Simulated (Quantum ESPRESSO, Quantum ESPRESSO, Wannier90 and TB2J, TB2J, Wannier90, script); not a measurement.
## TB2J couplings of MnGa against self-consistent energies

Aim: exchange couplings of MnGa from a Wannier model, and a test of them on the energies of other orders.

Program: Quantum ESPRESSO, Wannier90 and TB2J. Level of theory: PBE, plane waves, collinear spins. Results are calculated unless marked as measured.

Report form: the programs' logs are mostly left out.

### Step 1. Starting point

The structure is hexagonal, space group P-6m2 (No. 187). Conventional cell: a = 2.747 Å, b = 2.747 Å, c = 4.119 Å, α = 90.00°, β = 90.00°, γ = 120.00°. Nearest to Mn lie 6 Ga at 2.60 Å and 6 Mn at 2.75 Å. Nearest to Ga lie 6 Mn at 2.60 Å and 6 Ga at 2.75 Å. Farther neighbours are not listed.

Coordinates:

```cif
data_structure
_symmetry_space_group_name_H-M 'P 1'
_symmetry_Int_Tables_number 1
_cell_length_a 2.7474
_cell_length_b 2.7474
_cell_length_c 4.1188
_cell_angle_alpha 90.000
_cell_angle_beta 90.000
_cell_angle_gamma 120.000
_cell_volume 26.92
loop_
_atom_site_label
_atom_site_type_symbol
_atom_site_fract_x
_atom_site_fract_y
_atom_site_fract_z
_atom_site_occupancy
Mn1 Mn 0.00000 0.00000 0.00000 1
Ga2 Ga 0.33333 0.66667 0.50000 1
```

The cell is taken from the Materials Project. The cell comes from a database of computed structures and need not be a phase that has been made.

### Step 2. Collinear state

Isotropic couplings come from the two spin channels of a collinear state, so this run has no spin–orbit coupling. It also sets the energy scale for the windows.

Starting order: parallel moments.

Contents of scf.in:

```
&control
  calculation = 'scf', prefix = 'w', outdir = './tmp', pseudo_dir = './pseudo'
/
&system
  ibrav = 0, nat = 2, ntyp = 2
  ecutwfc = 82
  occupations = 'smearing', smearing = 'fd', degauss = 0.003675
  nbnd = 25
  nspin = 2
  starting_magnetization(1) = 0.350
/
&electrons
  conv_thr = 1e-09, mixing_beta = 0.4, mixing_mode = 'plain', electron_maxstep = 100
/
CELL_PARAMETERS angstrom
 2.74740430 0.00000000 0.00000000
 -1.37370215 2.37932191 0.00000000
 0.00000000 0.00000000 4.11883800
ATOMIC_SPECIES
 Mn 1.0 Mn.upf
 Ga 1.0 Ga.upf
ATOMIC_POSITIONS crystal
 Mn 0.00000000 0.00000000 0.00000000
 Ga 0.33333333 0.66666667 0.50000000
K_POINTS automatic
 9 9 5 0 0 0
```

The run is started by

```console
OMP_NUM_THREADS=1 mpirun -n 4 pw.x -nk 4 -in scf.in > scf.out
```

It took 19 s on 4 MPI ranks of Arm Neoverse V2, shared host.

This step gave:

- Fermi energy: 15.91 eV
- magnetization: 2.1 μB
- absolute magnetization: 2.44 μB

Spin moment in the sphere by atom:

```
atom  spin moment in the sphere (μB)
 Mn1                            2.21
 Ga2                           -0.09
```

The run ends ferromagnetic, in the typed pattern.

### Step 3. Non-self-consistent run

This interface needs every point of a uniform mesh, without symmetry, and many empty states for the outer window.

Contents of nscf.in:

```
&control
  calculation = 'nscf', prefix = 'w', outdir = './tmp', pseudo_dir = './pseudo', verbosity = 'low'
/
&system
  ibrav = 0, nat = 2, ntyp = 2
  ecutwfc = 82
  occupations = 'smearing', smearing = 'fd', degauss = 0.003675
  nbnd = 37
  nspin = 2
  starting_magnetization(1) = 0.350
  nosym = .true., noinv = .true.
/
&electrons
  conv_thr = 1e-09, mixing_beta = 0.4, mixing_mode = 'plain', electron_maxstep = 100, diago_full_acc = .true.
/
CELL_PARAMETERS angstrom
 2.74740430 0.00000000 0.00000000
 -1.37370215 2.37932191 0.00000000
 0.00000000 0.00000000 4.11883800
ATOMIC_SPECIES
 Mn 1.0 Mn.upf
 Ga 1.0 Ga.upf
ATOMIC_POSITIONS crystal
 Mn 0.00000000 0.00000000 0.00000000
 Ga 0.33333333 0.66666667 0.50000000
K_POINTS crystal
144
 0.0000000000 0.0000000000 0.0000000000 0.00694444
 0.0000000000 0.0000000000 0.2500000000 0.00694444
 0.0000000000 0.0000000000 0.5000000000 0.00694444
 ... (the rest of the uniform mesh)
```

The run is started by

```console
OMP_NUM_THREADS=1 mpirun -n 4 pw.x -nk 4 -in nscf.in > nscf.out
```

Elapsed: 50 s, on 4 MPI ranks.

### Step 4. The interface to Wannier90, spin up

Overlaps and projections are written for Wannier90; the same call with spin_component = 'down' serves the other channel.

Contents of pw2wan.in:

```
&inputpp
  outdir = './tmp', prefix = 'w', seedname = 'w_up'
  write_mmn = .true., write_amn = .true., spin_component = 'up'
/
```

The run is started by

```console
OMP_NUM_THREADS=1 mpirun -n 4 pw2wannier90.x -in pw2wan.in > pw2wannier90_up.out
```

The job ended after 13 s (4 MPI ranks; 51 s of CPU time).

### Step 5. A changed input

This run tests a mistake that is easy to make.

Contents of w_up.win:

```
num_wann = 13
num_bands = 28
exclude_bands = 1-9
dis_win_max = 53.14
dis_froz_max = 18.91
dis_num_iter = 200
dis_conv_tol = 1e-7
dis_mix_ratio = 0.8
num_iter = 0
conv_tol = 1e-6
conv_window = 4
num_print_cycles = 50
guiding_centres = true
write_hr = true
write_xyz = true
spinor = true
begin projections
f=0.000000,0.000000,0.000000:s;p;d
f=0.333333,0.666667,0.500000:s;p
end projections
begin unit_cell_cart
ang
 2.74740430 0.00000000 0.00000000
 -1.37370215 2.37932191 0.00000000
 0.00000000 0.00000000 4.11883800
end unit_cell_cart
begin atoms_frac
Mn 0.00000000 0.00000000 0.00000000
Ga 0.33333333 0.66666667 0.50000000
end atoms_frac
mp_grid = 6 6 4
begin kpoints
 0.0000000000 0.0000000000 0.0000000000
 0.0000000000 0.0000000000 0.2500000000
 0.0000000000 0.0000000000 0.5000000000
 ... (the rest of the uniform mesh)
end kpoints
```

The run is started by

```console
OMP_NUM_THREADS=1 wannier90.x w_up > wannier90_bad.out
```

The run ended with an error.

The program's message: “Unrecognised keyword(s) in input file, see also output file”

A key was misspelt on purpose.

Wannier90 stops at any keyword that it doesn't know. The line has to be spelt as in its list of keywords or removed.

### Step 6. Wannier90, spin up

The subspace is chosen for smoothness across the zone with the frozen states kept; with no localisation steps the functions are the projections of the trial orbitals on that subspace.

Changes to w_up.win since step 5:

```diff
@@ -15,3 +15,2 @@
 write_xyz = true
-spinor = true
 begin projections
```

The run is started by

```console
OMP_NUM_THREADS=1 mpirun -n 4 wannier90.x w_up > wannier90_up.out
```

Wannier90's subspace iteration was stopped at its cap, which is common practice; the check of the interpolation is the first test of the model.

Read from the output:

```
gauge-invariant spread : 9.978 Å²
diagonal spread        : 0.01980 Å²
off-diagonal spread    : 7.367 Å²
total spread           : 17.36 Å²
```

Interpolated by postw90 (geninterp) along a path through the zone, the model misses the run's bands near the Fermi energy by 14 meV r.m.s. (105 meV at most).

### Step 7. Wannier90, spin down

w_dn.win is the same file as w_up.win; the overlaps are those of the other spin channel.

The run is started by

```console
OMP_NUM_THREADS=1 mpirun -n 4 wannier90.x w_dn > wannier90_dn.out
```

Hardware: 4 MPI ranks.

Wannier90's subspace iteration was stopped at its cap, which is common practice; the check of the interpolation is the first test of the model.

This step gave:

```yaml
gauge_invariant_spread: 10.18 Å²
diagonal_spread: 0.01486 Å²
off_diagonal_spread: 7.516 Å²
total_spread: 17.71 Å²
```

Interpolated by postw90 (geninterp) along a path through the zone, the model misses the run's bands near the Fermi energy by 6.1 meV r.m.s. (42 meV at most).

### Step 8. Couplings by TB2J, mesh 9×9×7

TB2J builds Green's functions from the two spin models and rotates the on-site exchange splitting of each magnetic atom.

The run is started by

```console
OMP_NUM_THREADS=1 wann2J.py --posfile POSCAR --efermi 15.9082 --kmesh 9 9 7 --elements Mn --prefix_up w_up --prefix_down w_dn --emin -12.5 --nz 60 --rcut 8 --np 1 --output_path TB2J_results > tb2j.out
```

The first shells (meV; mean, least and largest); the sums below use all pairs:

```
 pair  distance (Å)  pairs   mean  least  largest
Mn-Mn         2.747      6  -12.3  -12.3    -12.2
Mn-Mn         4.119      2   5.82   5.82     5.82
Mn-Mn         4.759      6   3.44   3.43     3.48
Mn-Mn         4.951     12  -2.05  -2.07    -2.02
Mn-Mn         5.495      6  -5.85  -5.94    -5.80
Mn-Mn         6.294     12   1.48   1.45     1.51
Mn-Mn         6.867     12  -1.41  -1.41    -1.41
```

A run on the coarser mesh 7×7×5 gave -8.93 meV for the first shell, so the couplings aren't converged in the mesh.

### Step 9. Order with parallel moments +

Each order is converged on its own, with no rigid moments, to test what the couplings predict.

Contents of order.in:

```
&control
  calculation = 'scf', prefix = 'w', outdir = './tmp', pseudo_dir = './pseudo'
/
&system
  ibrav = 0, nat = 2, ntyp = 2
  ecutwfc = 82
  occupations = 'smearing', smearing = 'fd', degauss = 0.003675
  nspin = 2
  starting_magnetization(1) = 0.350
/
&electrons
  conv_thr = 1e-07, mixing_beta = 0.25, mixing_mode = 'local-TF', electron_maxstep = 100
/
CELL_PARAMETERS angstrom
 2.74740430 0.00000000 0.00000000
 -1.37370215 2.37932191 0.00000000
 0.00000000 0.00000000 4.11883800
ATOMIC_SPECIES
 Mn 1.0 Mn.upf
 Ga 1.0 Ga.upf
ATOMIC_POSITIONS crystal
 Mn 0.00000000 0.00000000 0.00000000
 Ga 0.33333333 0.66666667 0.50000000
K_POINTS automatic
 13 13 7 0 0 0
```

The run is started by

```console
OMP_NUM_THREADS=1 mpirun -n 4 pw.x -nk 4 -in order.in > order.out
```

It took 31 s on 4 MPI ranks.

The typed signs were kept, and the largest moment is 2.33 μB.

### Step 10. Order antiferro q=(0,0,1/2) +−

The next order is run with the same settings on a mesh of roughly like spacing.

Contents of order.in:

```
&control
  calculation = 'scf', prefix = 'w', outdir = './tmp', pseudo_dir = './pseudo'
/
&system
  ibrav = 0, nat = 4, ntyp = 3
  ecutwfc = 82
  occupations = 'smearing', smearing = 'fd', degauss = 0.003675
  nspin = 2
  starting_magnetization(1) = 0.350
  starting_magnetization(2) = -0.350
/
&electrons
  conv_thr = 1e-07, mixing_beta = 0.25, mixing_mode = 'local-TF', electron_maxstep = 100
/
CELL_PARAMETERS angstrom
 2.74740430 0.00000000 0.00000000
 -1.37370215 2.37932191 0.00000000
 0.00000000 0.00000000 8.23767600
ATOMIC_SPECIES
 Mn1 1.0 Mn.upf
 Mn2 1.0 Mn.upf
 Ga 1.0 Ga.upf
ATOMIC_POSITIONS crystal
 Mn1 0.00000000 0.00000000 0.00000000
 Mn2 0.00000000 0.00000000 0.50000000
 Ga 0.33333333 0.66666667 0.25000000
 Ga 0.33333333 0.66666667 0.75000000
K_POINTS automatic
 13 13 4 0 0 0
```

Wall time 87 s (4 MPI ranks).

The typed signs were kept, and the largest moment is 2.47 μB.

### Step 11. Order antiferro q=(0,1/2,1/2) +−

This run holds the same structure in another cell (b 2.747 → 5.495 Å, c 8.238 → 4.951 Å, α 90.0 → 56.3°, β 90.0 → 106.1°).

Changes to order.in since step 10:

```diff
@@ -16,4 +16,4 @@
  2.74740430 0.00000000 0.00000000
- -1.37370215 2.37932191 0.00000000
- 0.00000000 0.00000000 8.23767600
+ -2.74740430 4.75864383 0.00000000
+ -1.37370215 2.37932191 4.11883800
 ATOMIC_SPECIES
@@ -24,6 +24,6 @@
  Mn1 0.00000000 0.00000000 0.00000000
- Mn2 0.00000000 0.00000000 0.50000000
- Ga 0.33333333 0.66666667 0.25000000
- Ga 0.33333333 0.66666667 0.75000000
+ Mn2 0.00000000 0.50000000 0.00000000
+ Ga 0.33333333 0.08333333 0.50000000
+ Ga 0.33333333 0.58333333 0.50000000
 K_POINTS automatic
- 13 13 4 0 0 0
+ 14 7 14 0 0 0
```

The job ended after 5.9 min (4 MPI ranks).

The typed signs were kept, and the largest moment is 2.40 μB.

### Step 12. The test

With E = −Σ J e·e over ordered pairs, the couplings give each order's energy by summing J times the product of the signs. Wavevectors q are fractions of the reciprocal vectors of the primitive cell. Both columns are counted from the first order, in meV a magnetic atom.

```
                     order  largest moment (μB)  self-consistent  from the couplings
                   ferro +                 2.33              0.0                 0.0
  antiferro q=(0,0,1/2) +−                 2.47              1.3               -24.3
antiferro q=(0,1/2,1/2) +−                 2.40             59.1               -85.8
```

### Step 13. Results

```json
{
  "energy of antiferro q=(0,0,1/2) +− above the first order": "1.3 meV self-consistent, -24.3 meV from the couplings",
  "energy of antiferro q=(0,1/2,1/2) +− above the first order": "59.1 meV self-consistent, -85.8 meV from the couplings"
}
```

For antiferro q=(0,0,1/2) +− the couplings predict -24.3 meV and the self-consistent runs give 1.3 meV, the opposite sign. For antiferro q=(0,1/2,1/2) +− the couplings predict -85.8 meV and the self-consistent runs give 59.1 meV, the opposite sign. Of the orders run, ferro + lies lowest, which the couplings don't find. The couplings rank the two other orders the wrong way round. The couplings aren't converged in the mesh, so the ratios are rough. The couplings reach to 7.3 Å, describe small rotations about one state, and rest on the on-site splitting alone; TB2J also has known faults with misplaced Wannier centres. Other orders than these were not tried. The cell comes from a database of computed structures and need not be a phase that has been made.

[Logs and program files are shortened in this print: banners, set-up blocks, solver, clock and traceback lines can be left out without a mark of their own.]

[Logs are printed without paths, hosts, clocks, repeated set-up lines and the standing remarks that a program may print on its own settings, such as how far it seeks lower states.]

[Hosts, paths, dates, database ids (printed as entryN), source tags and the programs' standing remarks are cut or masked in the printed files.]

[Where a cell is said to come from a database of computed structures, the database is the Materials Project.]

[Lattice constants of own cells that a recipe calls measured were typed without a cited source.]

[This study's Quantum ESPRESSO runs used version 7.5.]
